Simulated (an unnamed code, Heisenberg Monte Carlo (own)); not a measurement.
# VAu4: checking a spin model with pencil and paper

The couplings of VAu4 come from one DFT run. What ordering temperature do they give in mean field, and can the program's values be reproduced by hand?

Calculated with the unnamed code; PBEsol; plane-wave spin-polarised DFT, collinear, default PAW files, exchange couplings from one run's states.

In doubt: couplings from runs with rigid moments are approximate, which bears on exchange couplings and what follows from them.

## (1) Set-up

It takes space group I4/m (No. 87, tetragonal). Conventional cell: a = 6.491 Å, b = 6.491 Å, c = 4.030 Å, α = 90.00°, β = 90.00°, γ = 90.00°. Nearest to V lie 12 Au at 2.86 to 2.90 Å. Au has 9 Au at 2.83 to 2.98 Å and 3 V at 2.86 to 2.90 Å nearest. Farther neighbours are not listed.

## (2) Given

input.yaml

```yaml
crystal:
  lattice:
    - [-6.4910503494, 6.4910503494, 4.03005604]
    - [0.0, 0.0, 4.03005604]
    - [0.0, 6.4910503494, 0.0]
  atoms:
    - { symbol: V, position: [0.0, 0.0, 0.0], spin: 2.1 }
    - { symbol: V, position: [0.5, 0.0, 0.0], spin: -2.1 }
    - { symbol: Au, position: [0.79525645, 0.20474355, 0.80815997] }
    - { symbol: Au, position: [0.29525645, 0.20474355, 0.80815997] }
    - { symbol: Au, position: [0.70474355, 0.79525645, 0.19184003] }
    - { symbol: Au, position: [0.20474355, 0.79525645, 0.19184003] }
    - { symbol: Au, position: [0.60341642, 0.39658358, 0.60132713] }
    - { symbol: Au, position: [0.10341642, 0.39658358, 0.60132713] }
    - { symbol: Au, position: [0.89658358, 0.60341642, 0.39867287] }
    - { symbol: Au, position: [0.39658358, 0.60341642, 0.39867287] }
magnetization:
  spin_polarized: true
kpoints:
  mp_grid: { grid: [6, 12, 12] }
  band_path:
    path:
      - [0.0, 0.0, 0.0]
      - [0.5, 0.0, 0.5]
      - [0.0, 0.0, 0.5]
      - [0.0, 0.0, 0.0]
      - [0.5, 0.5, 0.0]
      - [1.0, 0.5, 0.5]
      - [0.5, 0.5, 0.5]
    npoints: 11
hamiltonian:
  xc: pbesol
scf:
  occupations: { method: fermi_dirac, width: 0.05 }
  lower_state_search: "off"
output:
  write_bands: true
  eigenstates:
    nscf_kmesh: { grid: [7, 14, 14] }
    top_band: c178
    exchange_couplings: { magnetic: [{ species: V }] }
checkpoint:
  read: ground.run
```

The run is started by

```
$ dft run input.yaml --threads 4 --pin off --max-ram 15360MiB --backend cpu --events-out ev --progress --plain --runs-dir out
```

Numbers of over 12 decimals in the logs are rounded to 6 here.

Log:

```text
[...]
k-point 0 ↑: bands = [... 85 lower, 17.3559, 18.8039, 19.1024, 19.3773, 19.3773, 20.1943, 20.4450, 20.6488, ... 17 higher]
  k-point 1 ↑: bands = [... 85 lower, 17.7256, 18.7754, 19.0971, 19.3070, 19.3713, 20.1029, 20.4222, 20.4548, ... 17 higher]
  k-point 2 ↑: bands = [... 85 lower, 18.2133, 18.7032, 19.0810, 19.2091, 19.3525, 19.8835, 20.3521, 20.5161, ... 17 higher]
  k-point 133 ↓: bands = [... 85 lower, 17.2497, 17.5636, 17.8237, 19.2314, 19.4502, 19.5021, 19.5333, 19.5333, ... 17 higher]
[key lines of the parts left out:]
SCF converged after 2 iterations
Magnetization: 0.0000 μB (89.0000 up, 89.0000 down)
Free energy (F): -109827.536118 eV
Fermi energy:    19.283316 eV
```

The job ended after 13 min (4 threads of Arm Neoverse V2, shared host; peak memory 8.9 GiB; 52 min of CPU time).

No rotation is typed; constrained moments failed or did not fit here, and the run fell back to rigid ones.

This run about the antiferromagnetic state, at rigid moments, gave the couplings below. The convention is E = −Σ J_ij e_i·e_j over ordered pairs of unit vectors, so every pair counts twice and J > 0 favours parallel moments. The V atoms that carry the moments see the same couplings, so one of them stands for all; s is +1 for neighbours whose moment is parallel in this state and −1 for opposed ones.

```
distance (Å)  neighbours z   s  J (meV)
        4.03             2  +1     5.15
        5.01             8  -1    -2.87
        6.49             4  +1    0.963
        7.59             8  -1    -0.93
        7.64             8  +1   -0.359
        8.06             2  +1    -1.98
        9.18             4  +1    -0.24
       10.03             8  +1    0.333
       10.35             8  +1   -0.471
       10.46             8  -1  -0.0802
       10.46             8  -1   -0.424
```

Shells beyond 10.46 Å are left out: from this cut on the running sum stays, over the next shells, within 2.5 % of the sum out to 11.1 Å, so closeness to the program's value is partly built in; the exercise shows the formula.

## (3) Mean-field temperature

In mean field each spin sees h = 2 J₀ m along its own direction, with J₀ = Σ z s J (the 2 comes from counting each pair twice). For classical unit spins m = coth x − 1/x with x = h/k_BT, which is x/3 for small x, so order sets in at k_BT = 2 J₀/3.

| distance (Å) | z × s × J | term (meV) | running J₀ (meV) | 2 J₀/3k_B (K) |
| --- | --- | --- | --- | --- |
| 4.03 | 2 × (+1) × (5.15) | 10.3 | 10.3 | 79.7 |
| 5.01 | 8 × (-1) × (-2.87) | 23.0 | 33.3 | 257 |
| 6.49 | 4 × (+1) × (0.963) | 3.85 | 37.1 | 287 |
| 7.59 | 8 × (-1) × (-0.93) | 7.44 | 44.6 | 345 |
| 7.64 | 8 × (+1) × (-0.359) | -2.87 | 41.7 | 322 |
| 8.06 | 2 × (+1) × (-1.98) | -3.96 | 37.7 | 292 |
| 9.18 | 4 × (+1) × (-0.24) | -0.96 | 36.8 | 284 |
| 10.03 | 8 × (+1) × (0.333) | 2.66 | 39.4 | 305 |
| 10.35 | 8 × (+1) × (-0.471) | -3.77 | 35.7 | 276 |
| 10.46 | 8 × (-1) × (-0.0802) | 0.642 | 36.3 | 281 |
| 10.46 | 8 × (-1) × (-0.424) | 3.39 | 39.7 | 307 |

With k_B = 0.08617 meV/K: T = 2 × 39.69 / (3 × 0.08617) = 307 K. The program, summing all shells, gives 317 K.

## (4) A check against total energies

The energy of a collinear order is −Σ z s J a spin, with the signs s of that order. Summed by program over every pair out to 11.1 Å, against the free energies of self-consistent runs at a smearing of 0.05 eV (meV a magnetic atom, above «antiferro q=(1/2,1/2,1/2) +−»; q in fractions of the reciprocal vectors of the smallest cell):

| typed order | from the couplings | self-consistent | largest moment (μB) |
| --- | --- | --- | --- |
| antiferro q=(0,0,1/2) +− | 28.6 | 35.2 | 2.04 |
| antiferro q=(0,1/2,0) +− | 50.1 | 58.4 | 2.05 |
| ferro + | 68.4 | 81.5 | 1.78 |

## (5) Results

```yaml
j0_from_the_table: 39.7 meV
mean_field_temperature_by_hand: 307 K
mean_field_temperature_of_the_program: 317 K
```

**Reading.** The table gives J₀ = 39.7 meV and a mean-field temperature of 307 K, 3.0 % from the program's value. Summed by distance, the neighbours at 5.01 Å support the order most, with 23.0 meV. The negative terms, 4 of 11, work against the order and lower J₀ by 11.6 meV together. The couplings miss the energies of the other orders by up to 19 %; leaving out the last 1 Å of pairs moves the sums by up to 7.52 meV. Fluctuations lower the estimate: 243 K by Tyablikov, 226 K by Monte Carlo (own code), smoothed heat-capacity peak and 250 K by its susceptibility peak, against 317 K in mean field. The measured 57 K (Curie temperature; “Au4Mn, a localized ferromagnet with strong spin-orbit coupling, long-range ferromagnetic exchange and high Curie temperature” (2022, arxiv:2210.14069)) is not set against the computed temperatures: the state computed is of another kind than the measured one, or its couplings lead away from it.

**Limits.** Couplings at another state differ pair by pair by 44 % of their summed size (both at rigid moments), so a Heisenberg model is only rough here. In sibling runs with other settings (the functional; 2 of 2 at rigid moments) the mean-field temperature, where this order stays the lowest by its couplings, runs from 300 to 304 K. This exercise is set only for crystals whose listed pairs give the program's mean-field value within 4 %, so that agreement is no test of the method. Temperatures are for classical spins of fixed length. Couplings at rigid moments can miss size and sign. The cell is a computed entry of a database, at its computed volume; whether it is the phase that this substance takes at low temperature was not checked, so the results belong to this structure alone. The program's own search for lower states was off in the run that this rests on.

[Logs and program files are shortened in this print: banners, set-up blocks, solver, clock and traceback lines can be left out without a mark of their own.]

[Logs are printed without paths, hosts, clocks, repeated set-up lines and the standing remarks that a program may print on its own settings, such as how far it seeks lower states.]

[Hosts, paths, dates, database ids (printed as entryN), source tags and the programs' standing remarks are cut or masked in the printed files.]

[Where a cell is said to come from a database of computed structures, the database is the Materials Project.]
